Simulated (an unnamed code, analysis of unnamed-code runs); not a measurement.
Entries from a set of simulations; values are calculated unless marked as measured.

**An added electron started on Fe in NaFeF3 (Cmcm)**

The cell holds 60 atoms: 12 Na, 12 Fe and 36 F. Its edges and angles: a = 9.391 Å, b = 10.232 Å, c = 7.412 Å, α = 90.0°, β = 90.0°, γ = 90.0°. It derives from NaFeF3 (space group Cmcm). Nearest the centre at fractional (0.583, 0.250, 0.500): F34 at 1.50 Å, F55 at 1.50 Å, Na43 at 2.01 Å, Na22 at 2.01 Å, F32 at 2.63 Å, F49 at 2.64 Å, Fe26 at 2.67 Å, F35 at 2.67 Å. The cell carries charge −1.

```
method                                 : plane-wave PAW DFT, PBEsol+U; relaxation of all atoms of a supercell at fixed charge in a uniform background; PAW set soft_1 (and 2 further levels or steps)
program                                : the unnamed code and analysis of the unnamed code runs 0.2.0
settings of one run                    : cutoff 420 eV, 1×1×1 k-mesh, smearing width 0.01 eV, sites (25, 44), host order antiferromagnetic in the unit cell, high spin, PAW set soft 1, cell from the host's, relaxed in a run of its own, Hubbard terms Fe d U_eff 4.5 eV
cost                                   : 2 runs, 5.4 min in all on 4 threads of Intel Xeon Platinum 8375C at 2.90GHz (Ice Lake), shared host (the runs of this entry)
notes                                  : The cell carries charge −1 in a uniform background. The run is spin-polarised, with a total moment of -1.00 μB a cell (absolute 47.72). One k-point samples the zone, so gaps and level spacings can miss the band edges. Limits: sampling at the zone centre alone can move energies of charged and open-shell states by tenths of an eV or more in cells of this size; the images are only 7.4 Å apart; gap and trapping depend on the U chosen (Fe d 4.5 eV).
carrier trapped on the chosen site     : no
size of the moment change on that site : 0.01 μB
```

With PBEsol+U (4.5 eV) (Fe d 4.5 eV) the electron does not stay on the chosen Fe atom: it is spread over more than 30 atoms in effect, so no hop between such sites was computed. The magnetic order was assumed and need not be the ground state; parallel spins on neighbours help a carrier to spread. The search for lower electronic states was switched off. Another U, a hybrid or another start may give another answer.

[Logs are printed without paths, hosts, clocks, repeated set-up lines and the standing remarks that a program may print on its own settings, such as how far it seeks lower states.]

[Hosts, paths, dates, database ids (printed as entryN), source tags and the programs' standing remarks are cut or masked in the printed files.]
